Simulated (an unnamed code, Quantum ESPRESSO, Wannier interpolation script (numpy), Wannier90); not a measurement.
## Spin Hall response of CdSe

How well does CdSe turn a charge current into a spin current?

Method: PBE, plane waves, spinors with spin–orbit coupling; Wannier interpolation on the unnamed code's states.

Most raw output is cut from this account.

### 1. Starting point

The structure is cubic, space group F-43m (No. 216). Conventional cell: a = 6.141 Å, b = 6.141 Å, c = 6.141 Å, α = 90.00°, β = 90.00°, γ = 90.00°. Cd has 4 Se at 2.66 Å nearest. Nearest to Se lie 4 Cd at 2.66 Å. Farther neighbours and most contacts between anions are not listed.

The cell is taken from the Materials Project. The cell comes from a database of computed structures and need not be a phase that has been made.

### 2. Self-consistent run

Without spin–orbit coupling the spin Hall conductivity of a non-magnetic crystal vanishes, so the run uses two-component states. It also sets the energy scale for the windows of the Wannier step. A path through the zone is solved too, as a test for the model.

File input.yaml:

```yaml
crystal:
  lattice:
    - [0.0, 3.0702711986, 3.0702711986]
    - [3.0702711986, 0.0, 3.0702711986]
    - [3.0702711986, 3.0702711986, 0.0]
  atoms:
    - { symbol: Cd, position: [0.0, 0.0, 0.0] }
    - { symbol: Se, position: [0.75, 0.75, 0.75] }
kpoints:
  mp_grid: { grid: [6, 6, 6] }
  band_path:
    path:
      - [0.0, 0.0, 0.0]
      - [-0.5, -0.5, 0.0]
      - [-0.375, -0.375, 0.25]
      - [-0.375, 0.0, 0.375]
      - [0.0, 0.0, 0.0]
      - [0.0, 0.0, 0.5]
    npoints: 15
scf:
  occupations: { method: fermi_dirac, width: 0.05 }
  n_extra_bands: 4
  max_iter: 120
hamiltonian:
  xc: pbe
  pseudopotentials: { kind: nc_fr }
magnetization:
  noncollinear: true
  spin_orbit: true
basis:
  ecutwfc: 1110.0
output:
  write_bands: true
  eigenvalues: true
checkpoint:
  write: ck
```

Started as:

```
$ dft run input.yaml --threads 2 --pin off --max-ram 6144MiB --backend cpu --events-out ev --progress --plain --runs-dir out
```

Elapsed: 37 s, on 2 threads of Arm Neoverse V2, shared host; peak memory 0.92 GiB.

This step gave:

```yaml
fermi_energy: 7.722 eV
gap_the_smaller_of_mesh_and_path: 0.429 eV
```

The run, held to time reversal, converged; its Fermi energy lies at 7.72 eV on this program's zero.

The cutoff lies under the one recommended for these potentials, to save time; total energies need not be converged at it.

### 3. The Wannier set

Hall sums need up to millions of k-points, far too many to solve directly. Wannier functions carry the Hamiltonian from a coarse mesh to any point. States in the frozen window are kept exactly on the mesh, and the wide outer window gives the s and p orbitals states to project on.

Trial orbitals: Cd 5s, Cd 4d, Se 4s and Se 4p (20 spinor functions). The windows are counted from 7.70 eV, midway between the highest filled and the lowest empty state of the run before: outer to 10.0 eV above it, frozen to -0.1 eV.

input.yaml, the sections that differ from step 2:

```yaml
kpoints:
  mp_grid: { grid: [6, 6, 6] }
checkpoint:
  read: ck
  post_process_only: true
output:
  wannier:
    kmesh: [4, 4, 4]
    projections:
      - { species: Cd, l: s, shell: 5 }
      - { species: Cd, l: d, shell: 4 }
      - { species: Se, l: s, shell: 4 }
      - { species: Se, l: p, shell: 4 }
    seedname: w
    disentanglement: { window: [-5.22, 17.7], frozen_window: [-5.22, 7.57] }
# crystal, scf, hamiltonian, magnetization, basis: as in step 2
```

Wall time 33 s (2 threads); peak memory 0.85 GiB; 66 s of CPU time.

The run warns that some states missed the solver's threshold; the test on the path below shows whether that reached the model.

The run wrote the overlaps, projections and energies for the next step.

### 4. Berry-phase sums

Now the model is summed over the zone. Several meshes show the convergence; the finer ones use the symmetry of the state to skip equivalent points.

A script picks the subspace from the projections, lowers the spread by a short descent, and takes spin and orbital operators from the orthonormalised projections. Pairs of states closer than 0.02 eV are damped in the spin and orbital sums (the key broadening serves the optics alone). Meshes are rounded to multiples of the Wannier mesh, and the results are averaged over the point group, which imposes its zeros and equalities. The tops of the windows are set anew from the energies on the Wannier mesh. 

File berry.in:

```
seed = w
model = projections
fermi_energy = 7.70284
temperature = 300
threads = 2
meshes = 28 28 28  60 60 60  88 88 88
reduce_mesh = true
outer_window = -5.22 17.44
frozen_window = -5.22 7.82
subspace_iterations = 15
spread_steps = 150
start = atomic
broadening = 0.1
plane = -0.5 -0.5 -0.0  1 0 0  0 1 0
plane_points = 61
bands_file = bands.tsv
path = 0 0 0  -0.5 -0.5 0  -0.375 -0.375 0.25  -0.375 0 0.375  0 0 0  0 0 0.5
check_window = 0.51
```

Started as:

```
$ python berry.py berry.in
```

It took 22 s on 2 threads; peak memory 0.17 GiB; 41 s of CPU time.

The model misses the run's bands near the Fermi energy by more than 50 meV r.m.s. or 400 meV, so its sums are not taken as properties.

This step gave:

```yaml
least_singular_value_of_the_projections: 0.5271
miss_along_the_path_near_the_fermi_energy_r_m_s: 0.07190 eV
miss_along_the_path_near_the_fermi_energy_largest: 0.2111 eV
```

### 5. Results

```yaml
hall_conductivities: none obtained
```

In words: No Hall value is taken from this chain: the model missed its limits, as told above.

[Logs and program files are shortened in this print: banners, set-up blocks, solver, clock and traceback lines can be left out without a mark of their own.]

[Logs are printed without paths, hosts, clocks, repeated set-up lines and the standing remarks that a program may print on its own settings, such as how far it seeks lower states.]

[Hosts, paths, dates, database ids (printed as entryN), source tags and the programs' standing remarks are cut or masked in the printed files.]

[Where a cell is said to come from a database of computed structures, the database is the Materials Project.]

[Lattice constants of own cells that a recipe calls measured were typed without a cited source.]

[This study's Quantum ESPRESSO runs used version 7.5.]
